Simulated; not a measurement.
**Levels of theory for the phonons of ScAl3 (Pm-3m)**

Which level is worth its cost for the vibrations of ScAl3 (Pm-3m)?

Main program and level: unnamed code; DFT PBEsol, scalar-relativistic, plane waves, PAW; PAW set soft_1, in the first sound run; inputs show where later runs differ.

This is a report of a sequence of runs, with most program output left out.

### Step 1. Starting point

Symmetry: Pm-3m, No. 221, cubic system. The conventional cell has a = 4.088 Å, b = 4.088 Å, c = 4.088 Å, α = 90.00°, β = 90.00°, γ = 90.00°. Nearest to Sc lie 12 Al at 2.89 Å. Nearest to Al lie 4 Sc at 2.89 Å and 8 Al at 2.89 Å. Farther neighbours are not listed.

Coordinates:

```cif
data_structure
_symmetry_space_group_name_H-M 'P 1'
_symmetry_Int_Tables_number 1
_cell_length_a 4.0878
_cell_length_b 4.0878
_cell_length_c 4.0878
_cell_angle_alpha 90.000
_cell_angle_beta 90.000
_cell_angle_gamma 90.000
_cell_volume 68.31
loop_
_atom_site_label
_atom_site_type_symbol
_atom_site_fract_x
_atom_site_fract_y
_atom_site_fract_z
_atom_site_occupancy
Sc1 Sc 0.00000 0.00000 0.00000 1
Al2 Al 0.50000 0.00000 0.50000 1
Al3 Al 0.00000 0.50000 0.50000 1
Al4 Al 0.50000 0.50000 0.00000 1
```

### Step 2. Bringing the structure to rest

The cell and atoms are relaxed, since residual forces and stress would shift the frequencies.

File input.yaml:

```yaml
crystal:
  lattice:
    - [4.08780657, 0.0, 0.0]
    - [0.0, 4.08780657, 0.0]
    - [0.0, 0.0, 4.08780657]
  atoms:
    - { symbol: Sc, position: [0.0, 0.0, 0.0] }
    - { symbol: Al, position: [0.5, 0.0, 0.5] }
    - { symbol: Al, position: [0.0, 0.5, 0.5] }
    - { symbol: Al, position: [0.5, 0.5, 0.0] }
kpoints:
  mp_grid: { grid: [10, 10, 10] }
hamiltonian:
  xc: pbesol
  pseudopotentials: { kind: paw, paw: { folder: soft_1 }, xc_functional: pbe }
scf:
  occupations: { method: gaussian, width: 0.1 }
output:
  forces: true
  stress: true
  eigenvalues: true
  write_density: true
  write_potential: true
  elf: true
  volumetric_format: npy
relax:
  adjacent_minimum: "off"
  f_tol: 0.005
  max_steps: 80
  cell: { stress_tol: 0.05 }
```

The run is started by

```bash
$ dft run input.yaml --threads 4 --pin off --max-ram 16384MiB --backend cpu --events-out ev --progress --plain --runs-dir out
```

The job ended after 4.6 s (4 threads of Arm Neoverse V1, shared host; peak memory 0.4 GiB; 16 s of CPU time).

The steps of the relaxation:

| step | energy less that of the first step (eV) | largest force component (eV/Å) | pressure (GPa) | volume (Å³) |
| --- | --- | --- | --- | --- |
| 1 | 0.0000 | 0.0000 | -1.11 | 68.31 |
| 2 | -0.0016 | 0.0000 | 0.83 | 66.88 |
| 3 | -0.0030 | 0.0000 | -0.02 | 67.48 |
| 4* | -0.0029 | 0.0000 | -0.02 | 67.48 |

Relaxation steps marked * repeat the geometry before them on a plane-wave basis chosen anew for their cell, so energy and pressure can jump there.

Forces are held to the 48 operations that the run works with; a distortion that breaks them can't arise in this run.

| conventional cell, symmetrised | before | after | change |
| --- | --- | --- | --- |
| a (Å) | 4.088 | 4.071 | -0.4 % |
| b (Å) | 4.088 | 4.071 | -0.4 % |
| c (Å) | 4.088 | 4.071 | -0.4 % |
| volume (Å³/atom) | 17.08 | 16.87 | -1.2 % |

This step gave:

```
pressure          : -0.01872 GPa
volume per atom   : 16.87 Å³
gap on the k-mesh : 0 eV
```

ELF in the ac plane at fractional y = 0.000, with atoms of Sc and Al within 0.2 Å of it. It is the smooth field of the valence electrons, not physical close to the nuclei.

Ten even steps from '0' (0.04) to '9' (0.65), each cell a mean:
```
37930256421596
99721477631399
64214799973135
10137899986311
12578632478732
45798300049964
66897129029976
56897202039975
23588521368742
00258877887410
43115899973123
98512588751279
58830366520497
05940256411693
```
Columns run along a (4.1 Å), rows up along c (4.1 Å). Atoms in or near the plane, at fractional coordinates: Sc at (0.00, 0.00), Al at (0.50, 0.50).

Valence density in the ac plane at fractional y = 0.000, with atoms of Sc and Al within 0.2 Å of it. It is the smooth field of the valence electrons, not physical close to the nuclei.

Values in e/Å³, 14 rows by 14 columns, each cell a mean:
```
7.4 5.7 2.0 0.5 0.2 0.1 0.1 0.1 0.1 0.1 0.2 0.7 3.4 6.4
4.2 3.0 1.0 0.3 0.2 0.2 0.2 0.2 0.2 0.2 0.2 0.4 1.7 3.4
0.9 0.6 0.3 0.2 0.2 0.2 0.2 0.2 0.2 0.2 0.2 0.2 0.4 0.7
0.2 0.2 0.2 0.2 0.2 0.2 0.2 0.2 0.2 0.2 0.2 0.2 0.2 0.2
0.1 0.1 0.2 0.2 0.2 0.2 0.2 0.2 0.2 0.2 0.2 0.2 0.2 0.1
0.1 0.1 0.2 0.2 0.2 0.2 0.1 0.1 0.1 0.2 0.2 0.2 0.2 0.1
0.1 0.1 0.2 0.2 0.2 0.1 0.1 0.1 0.1 0.2 0.2 0.2 0.2 0.1
0.1 0.1 0.2 0.2 0.2 0.1 0.1 0.1 0.1 0.2 0.2 0.2 0.2 0.1
0.1 0.1 0.2 0.2 0.2 0.2 0.1 0.1 0.2 0.2 0.2 0.2 0.2 0.1
0.2 0.2 0.2 0.2 0.2 0.2 0.2 0.2 0.2 0.2 0.2 0.2 0.2 0.2
0.6 0.5 0.3 0.2 0.2 0.2 0.2 0.2 0.2 0.2 0.2 0.2 0.3 0.5
2.5 1.8 0.6 0.3 0.2 0.2 0.2 0.2 0.2 0.2 0.2 0.3 1.0 2.0
6.7 5.1 1.8 0.5 0.2 0.1 0.1 0.1 0.1 0.1 0.2 0.6 3.0 5.7
8.5 6.7 2.5 0.6 0.2 0.1 0.1 0.1 0.1 0.1 0.2 0.9 4.2 7.4
```
Columns run along a (4.1 Å), rows up along c (4.1 Å). Atoms in or near the plane, at fractional coordinates: Sc at (0.00, 0.00), Al at (0.50, 0.50).

Electrostatic potential energy in the ac plane at fractional y = 0.000, with atoms of Sc and Al within 0.2 Å of it. With pseudopotentials it is smooth inside the atoms' cores, unlike the true potential.

Ten even steps from '_' (-42 eV) to '@' (12 eV), each cell a mean:
```
____--**@@@@@@@@@@@@%%**::__
..::++##@@@@@@@@@@@@%%##==::
++**##%%@@@@@@@@@@@@@@%%##**
%%%%%%@@%%%%######%%@@@@%%%%
@@@@@@@@%%********##%%@@@@@@
@@@@@@@@##**%%@@##**##@@@@@@
@@@@@@%%**##@@@@@@**##@@@@@@
@@@@@@%%****@@@@%%**##@@@@@@
@@@@@@@@##****##****%%@@@@@@
%%@@@@@@%%##****##%%%%@@@@@@
**##%%%%@@@@%%%%@@@@@@%%##**
--==**%%@@@@@@@@@@@@%%##++--
____==##@@@@@@@@@@@@%%**::__
____--**%%@@@@@@@@@@%%++..__
```
Columns run along a (4.1 Å; values clipped at the 3rd and 97th percentile), rows up along c (4.1 Å). Atoms in or near the plane, at fractional coordinates: Sc at (0.00, 0.00), Al at (0.50, 0.50).

In this step the volume went from 17.08 to 16.87 Å³/atom.

### Step 3. Tight relaxation

Phonons need a cell at rest on their own settings, so the relaxation is repeated with tight tolerances on forces and stress on the k mesh and occupations of the first response run.

File input.yaml:

```yaml
crystal:
  lattice:
    - [4.0712516005, 0.0, 0.0]
    - [0.0, 4.0712516005, 0.0]
    - [0.0, 0.0, 4.0712516005]
  atoms:
    - { symbol: Sc, position: [0.0, 0.0, 0.0] }
    - { symbol: Al, position: [0.5, 0.0, 0.5] }
    - { symbol: Al, position: [0.0, 0.5, 0.5] }
    - { symbol: Al, position: [0.5, 0.5, 0.0] }
kpoints:
  mp_grid: { grid: [12, 12, 12] }
hamiltonian:
  xc: pbesol
  pseudopotentials: { kind: paw, paw: { folder: soft_1 }, xc_functional: pbe }
scf:
  occupations: { method: methfessel_paxton, width: 0.2 }
output:
  forces: true
  stress: true
  eigenvalues: true
relax:
  adjacent_minimum: "off"
  f_tol: 0.001
  max_steps: 60
  cell: { stress_tol: 0.01 }
```

Run time: 5.7 s. Hardware: 4 threads; peak memory 0.41 GiB; 21 s of CPU time.

Little changed from the start: no atom moved by 0.005 Å and no cell edge by 0.1 %.

Numbers from this step:

```yaml
pressure: 7.66e-5 GPa
```

The forces vanish by symmetry and the pressure is 0.000 GPa, within the tolerances set. The cell now holds 16.87 Å³/atom.

### Step 4. Phonons at this level, cutoff 420 eV, level PBEsol, PAW; PAW set soft 1

Phonons at the base level, against which the other rungs are read.

input.yaml, the sections that differ from step 3:

```yaml
crystal:
  lattice:
    - [4.0714763105, 0.0, 0.0]
    - [0.0, 4.0714763105, 0.0]
    - [0.0, 0.0, 4.0714763105]
  atoms:
    - { symbol: Sc, position: [0.0, 0.0, 0.0] }
    - { symbol: Al, position: [0.5, 0.0, 0.5] }
    - { symbol: Al, position: [0.0, 0.5, 0.5] }
    - { symbol: Al, position: [0.5, 0.5, 0.0] }
output:
  eigenvalues: true
phonons:
  method: dfpt
# kpoints, hamiltonian, scf: as in step 3
# relax: removed
```

Elapsed: 35 s, on 4 threads; peak memory 1.3 GiB; 2.2 min of CPU time.

Numbers from this step:

* sum-rule residual before enforcement: 7.90e-6 eV/Å²
* point group: m-3m
* highest optical mode at the zone centre (no LO-TO term): 338.0 cm⁻¹
* lowest optical zone-centre mode: 243.6 cm⁻¹

Patterns of degenerate modes are one choice out of their space. Modes at Γ, with each element's share of the kinetic energy:

| mode | frequency (cm⁻¹) | symmetry | Sc % | Al % |
| --- | --- | --- | --- | --- |
| 1 | 0.0 | acoustic | 36 | 64 |
| 2 | 0.0 | acoustic | 36 | 64 |
| 3 | 0.0 | acoustic | 36 | 64 |
| 4 | 243.6 | T1u | 25 | 75 |
| 5 | 243.6 | T1u | 25 | 75 |
| 6 | 243.6 | T1u | 25 | 75 |
| 7 | 259.4 | T2u | 0 | 100 |
| 8 | 259.4 | T2u | 0 | 100 |
| 9 | 259.4 | T2u | 0 | 100 |
| 10 | 338.0 | T1u | 39 | 61 |
| 11 | 338.0 | T1u | 39 | 61 |
| 12 | 338.0 | T1u | 39 | 61 |

Displacements in mode 5 (243.6 cm⁻¹), the largest set to 1:
```
Sc1 -0.06 -0.46  0.38
Al2 -0.01  1.00  0.10
Al3  0.12 -0.12  0.10
Al4 -0.01 -0.12 -0.83
```

Displacements in mode 11 (338.0 cm⁻¹), the largest set to 1:
```
Sc1  0.00 -0.74  0.92
Al2  0.00 -0.37 -1.00
Al3  0.00  0.80 -1.00
Al4  0.00  0.80  0.46
```

Acoustic zeros apart, the lowest mode solved is real, 244 cm⁻¹.

### Step 5. Relaxation at the next level, cutoff 420 eV, level LDA, PAW; PAW set soft 1

LDA is the simplest rung. It overbinds, so a smaller cell is to be expected. The cell is relaxed at this level first, starting from the base cell; the level goes from PBEsol, PAW; PAW set soft_1 to LDA, PAW; PAW set soft_1.

This step: DFT LDA, scalar-relativistic, plane waves, PAW; PAW set soft_1.

input.yaml, the sections that differ from step 4:

```yaml
hamiltonian:
  xc: lda
  pseudopotentials: { kind: paw, paw: { folder: soft_1 }, xc_functional: pbe }
output:
  forces: true
  stress: true
  eigenvalues: true
relax:
  adjacent_minimum: "off"
  f_tol: 0.001
  max_steps: 60
  cell: { stress_tol: 0.01 }
# crystal, kpoints, scf: as in step 4
# phonons: removed
```

Wall time 7.5 s (4 threads); peak memory 0.4 GiB.

Step by step:

| step | energy less that of the first step (eV) | largest force component (eV/Å) | pressure (GPa) | volume (Å³) |
| --- | --- | --- | --- | --- |
| 1 | 0.0000 | 0.0000 | -2.68 | 67.49 |
| 2 | -0.0096 | 0.0000 | 1.95 | 64.28 |
| 3 | -0.0170 | 0.0000 | -0.09 | 65.60 |
| 4 | -0.0170 | 0.0000 | 0.00 | 65.54 |
| 5* | -0.0168 | 0.0000 | -0.01 | 65.54 |

Relaxation steps marked * repeat the geometry before them on a plane-wave basis chosen anew for their cell, so energy and pressure can jump there.

The run keeps the 48 symmetry operations that it works with, so distortions that break them were not tested.

| conventional cell, symmetrised | before | after | change |
| --- | --- | --- | --- |
| a (Å) | 4.071 | 4.032 | -1.0 % |
| b (Å) | 4.071 | 4.032 | -1.0 % |
| c (Å) | 4.071 | 4.032 | -1.0 % |
| volume (Å³/atom) | 16.87 | 16.39 | -2.9 % |

Final coordinates:

```xyz
4
Lattice="4.0318 0.0000 0.0000 0.0000 4.0318 0.0000 0.0000 0.0000 4.0318" Properties=species:S:1:pos:R:3 pbc="T T T"
Sc    0.0000    0.0000    0.0000
Al    2.0159    0.0000    2.0159
Al    0.0000    2.0159    2.0159
Al    2.0159    2.0159    0.0000
```

This step gave:

```
pressure        : -0.009725 GPa
volume per atom : 16.39 Å³
```

The volume is 16.39 Å³/atom, -2.9 % against the base level.

The cell shrank by 2.9 % in volume.

### Step 6. Phonons at this level, cutoff 420 eV, level LDA, PAW; PAW set soft 1

Phonons at this level's own cell.

input.yaml, the sections that differ from step 5:

```yaml
crystal:
  lattice:
    - [4.0318351672, 0.0, 0.0]
    - [0.0, 4.0318351672, 0.0]
    - [0.0, 0.0, 4.0318351672]
  atoms:
    - { symbol: Sc, position: [0.0, 0.0, 0.0] }
    - { symbol: Al, position: [0.5, 0.0, 0.5] }
    - { symbol: Al, position: [0.0, 0.5, 0.5] }
    - { symbol: Al, position: [0.5, 0.5, 0.0] }
output:
  eigenvalues: true
phonons:
  method: dfpt
# kpoints, hamiltonian, scf: as in step 5
# relax: removed
```

It took 35 s on 4 threads; peak memory 1.3 GiB.

Patterns of degenerate modes are one choice out of their space. The modes at Γ (shares of kinetic energy by element, %):

| mode | frequency (cm⁻¹) | symmetry | Sc % | Al % |
| --- | --- | --- | --- | --- |
| 1 | 0.0 | acoustic | 36 | 64 |
| 2 | 0.0 | acoustic | 36 | 64 |
| 3 | 0.0 | acoustic | 36 | 64 |
| 4 | 248.3 | T1u | 25 | 75 |
| 5 | 248.3 | T1u | 25 | 75 |
| 6 | 248.3 | T1u | 25 | 75 |
| 7 | 261.6 | T2u | 0 | 100 |
| 8 | 261.6 | T2u | 0 | 100 |
| 9 | 261.6 | T2u | 0 | 100 |
| 10 | 342.8 | T1u | 39 | 61 |
| 11 | 342.8 | T1u | 39 | 61 |
| 12 | 342.8 | T1u | 39 | 61 |

The highest optical mode at the zone centre (no LO-TO term) is 342.8 cm⁻¹, +4.7 cm⁻¹ against the base run, at a volume -2.9 % from the base. Acoustic zeros apart, the lowest mode solved is real, 248 cm⁻¹.

### Step 7. Relaxation at the next level, cutoff 420 eV, level PBE, PAW; PAW set soft 1

PBE is the common GGA; it tends to give cells a little large. The cell is relaxed at this level first, starting from the base cell; the level goes from PBEsol, PAW; PAW set soft_1 to PBE, PAW; PAW set soft_1.

This step: DFT PBE, scalar-relativistic, plane waves, PAW; PAW set soft_1.

File input.yaml:

```yaml
crystal:
  lattice:
    - [4.0714763105, 0.0, 0.0]
    - [0.0, 4.0714763105, 0.0]
    - [0.0, 0.0, 4.0714763105]
  atoms:
    - { symbol: Sc, position: [0.0, 0.0, 0.0] }
    - { symbol: Al, position: [0.5, 0.0, 0.5] }
    - { symbol: Al, position: [0.0, 0.5, 0.5] }
    - { symbol: Al, position: [0.5, 0.5, 0.0] }
kpoints:
  mp_grid: { grid: [12, 12, 12] }
hamiltonian:
  xc: pbe
  pseudopotentials: { kind: paw, paw: { folder: soft_1 } }
scf:
  occupations: { method: methfessel_paxton, width: 0.2 }
output:
  forces: true
  stress: true
  eigenvalues: true
  write_density: true
  write_potential: true
  elf: true
  volumetric_format: npy
relax:
  adjacent_minimum: "off"
  f_tol: 0.001
  max_steps: 60
  cell: { stress_tol: 0.01 }
```

It took 8 s on 4 threads; peak memory 0.42 GiB.

Step by step:

| step | energy less that of the first step (eV) | largest force component (eV/Å) | pressure (GPa) | volume (Å³) |
| --- | --- | --- | --- | --- |
| 1 | 0.0000 | 0.0000 | 2.28 | 67.49 |
| 2 | -0.0066 | 0.0000 | -1.35 | 70.31 |
| 3 | -0.0115 | 0.0000 | -0.05 | 69.24 |
| 4 | -0.0115 | 0.0000 | 0.00 | 69.20 |
| 5* | -0.0119 | 0.0000 | 0.01 | 69.20 |

Relaxation steps marked * repeat the geometry before them on a plane-wave basis chosen anew for their cell, so energy and pressure can jump there.

Forces are held to the 48 operations that the run works with; a distortion that breaks them can't arise in this run.

| conventional cell, symmetrised | before | after | change |
| --- | --- | --- | --- |
| a (Å) | 4.071 | 4.105 | +0.8 % |
| b (Å) | 4.071 | 4.105 | +0.8 % |
| c (Å) | 4.071 | 4.105 | +0.8 % |
| volume (Å³/atom) | 16.87 | 17.30 | +2.5 % |

The volume is 17.30 Å³/atom, +2.5 % against the base level.

### Step 8. Phonons at this level, cutoff 420 eV, level PBE, PAW; PAW set soft 1

input.yaml, the sections that differ from step 7:

```yaml
crystal:
  lattice:
    - [4.1054332736, 0.0, 0.0]
    - [0.0, 4.1054332736, 0.0]
    - [0.0, 0.0, 4.1054332736]
  atoms:
    - { symbol: Sc, position: [0.0, 0.0, 0.0] }
    - { symbol: Al, position: [0.5, 0.0, 0.5] }
    - { symbol: Al, position: [0.0, 0.5, 0.5] }
    - { symbol: Al, position: [0.5, 0.5, 0.0] }
output:
  eigenvalues: true
phonons:
  method: dfpt
# kpoints, hamiltonian, scf: as in step 7
# relax: removed
```

Run time: 36 s. Hardware: 4 threads; peak memory 1.3 GiB; 2.3 min of CPU time.

Patterns of degenerate modes are one choice out of their space. Modes at Γ, with each element's share of the kinetic energy:

| mode | frequency (cm⁻¹) | symmetry | Sc % | Al % |
| --- | --- | --- | --- | --- |
| 1 | 0.0 | acoustic | 36 | 64 |
| 2 | 0.0 | acoustic | 36 | 64 |
| 3 | 0.0 | acoustic | 36 | 64 |
| 4 | 233.2 | T1u | 24 | 76 |
| 5 | 233.2 | T1u | 24 | 76 |
| 6 | 233.2 | T1u | 24 | 76 |
| 7 | 251.8 | T2u | 0 | 100 |
| 8 | 251.8 | T2u | 0 | 100 |
| 9 | 251.8 | T2u | 0 | 100 |
| 10 | 329.0 | T1u | 40 | 60 |
| 11 | 329.0 | T1u | 40 | 60 |
| 12 | 329.0 | T1u | 40 | 60 |

The highest optical mode at the zone centre (no LO-TO term) is 329.0 cm⁻¹, -9.0 cm⁻¹ against the base run, at a volume +2.5 % from the base. Acoustic zeros apart, the lowest mode solved is real, 233 cm⁻¹.

### Step 9. Relaxation at the next level, cutoff 420 eV, level PBE+D3(BJ), PAW; PAW set soft 1

PBE is the common GGA; it tends to give cells a little large. A dispersion correction is added, which pulls weakly bound parts together and so changes the cell and the soft modes. The cell is relaxed at this level first, starting from the base cell; the level goes from PBEsol, PAW; PAW set soft_1 to PBE+D3(BJ), PAW; PAW set soft_1. More than one thing changes, so a shift can't be laid on one alone.

This step: DFT PBE+D3(BJ), scalar-relativistic, plane waves, PAW; PAW set soft_1.

File input.yaml:

```yaml
crystal:
  lattice:
    - [4.0714763105, 0.0, 0.0]
    - [0.0, 4.0714763105, 0.0]
    - [0.0, 0.0, 4.0714763105]
  atoms:
    - { symbol: Sc, position: [0.0, 0.0, 0.0] }
    - { symbol: Al, position: [0.5, 0.0, 0.5] }
    - { symbol: Al, position: [0.0, 0.5, 0.5] }
    - { symbol: Al, position: [0.5, 0.5, 0.0] }
kpoints:
  mp_grid: { grid: [12, 12, 12] }
hamiltonian:
  xc: pbe
  dispersion: d3bj
  pseudopotentials: { kind: paw, paw: { folder: soft_1 } }
scf:
  occupations: { method: methfessel_paxton, width: 0.2 }
output:
  forces: true
  stress: true
  eigenvalues: true
  write_density: true
  write_potential: true
  elf: true
  volumetric_format: npy
relax:
  adjacent_minimum: "off"
  f_tol: 0.001
  max_steps: 60
  cell: { stress_tol: 0.01 }
```

The job ended after 7.9 s (4 threads; peak memory 0.42 GiB; 29 s of CPU time).

Relaxation path:

| step | energy less that of the first step (eV) | largest force component (eV/Å) | pressure (GPa) | volume (Å³) |
| --- | --- | --- | --- | --- |
| 1 | 0.0000 | 0.0000 | -1.51 | 67.49 |
| 2 | -0.0033 | 0.0000 | 1.06 | 65.67 |
| 3 | -0.0055 | 0.0000 | -0.03 | 66.41 |
| 4 | -0.0055 | 0.0000 | 0.00 | 66.39 |
| 5* | -0.0053 | 0.0000 | 0.00 | 66.39 |

Relaxation steps marked * repeat the geometry before them on a plane-wave basis chosen anew for their cell, so energy and pressure can jump there.

Forces are held to the 48 operations that the run works with; a distortion that breaks them can't arise in this run.

| conventional cell, symmetrised | before | after | change |
| --- | --- | --- | --- |
| a (Å) | 4.071 | 4.049 | -0.5 % |
| b (Å) | 4.071 | 4.049 | -0.5 % |
| c (Å) | 4.071 | 4.049 | -0.5 % |
| volume (Å³/atom) | 16.87 | 16.60 | -1.6 % |

The relaxed structure:

```xyz
4
Lattice="4.0491 0.0000 0.0000 0.0000 4.0491 0.0000 0.0000 0.0000 4.0491" Properties=species:S:1:pos:R:3 pbc="T T T"
Sc    0.0000    0.0000    0.0000
Al    2.0246    0.0000    2.0246
Al    0.0000    2.0246    2.0246
Al    2.0246    2.0246    0.0000
```

The volume is 16.60 Å³/atom, -1.6 % against the base level.

### Step 10. Phonons at this level, cutoff 420 eV, level PBE+D3(BJ), PAW; PAW set soft 1

input.yaml, the sections that differ from step 9:

```yaml
crystal:
  lattice:
    - [4.049115469, 0.0, 0.0]
    - [0.0, 4.049115469, 0.0]
    - [0.0, 0.0, 4.049115469]
  atoms:
    - { symbol: Sc, position: [0.0, 0.0, 0.0] }
    - { symbol: Al, position: [0.5, 0.0, 0.5] }
    - { symbol: Al, position: [0.0, 0.5, 0.5] }
    - { symbol: Al, position: [0.5, 0.5, 0.0] }
output:
  eigenvalues: true
phonons:
  method: dfpt
# kpoints, hamiltonian, scf: as in step 9
# relax: removed
```

Run time: 36 s. Hardware: 4 threads; peak memory 1.3 GiB; 2.3 min of CPU time.

The highest optical mode at the zone centre (no LO-TO term) is 351.3 cm⁻¹, +13.3 cm⁻¹ against the base run, at a volume -1.6 % from the base. Acoustic zeros apart, the lowest mode solved is real, 250 cm⁻¹.

(Continued in part 2 of 2.)

[Logs are printed without paths, hosts, clocks, repeated set-up lines and the standing remarks that a program may print on its own settings, such as how far it seeks lower states.]

[Hosts, paths, dates, database ids (printed as entryN), source tags and the programs' standing remarks are cut or masked in the printed files.]
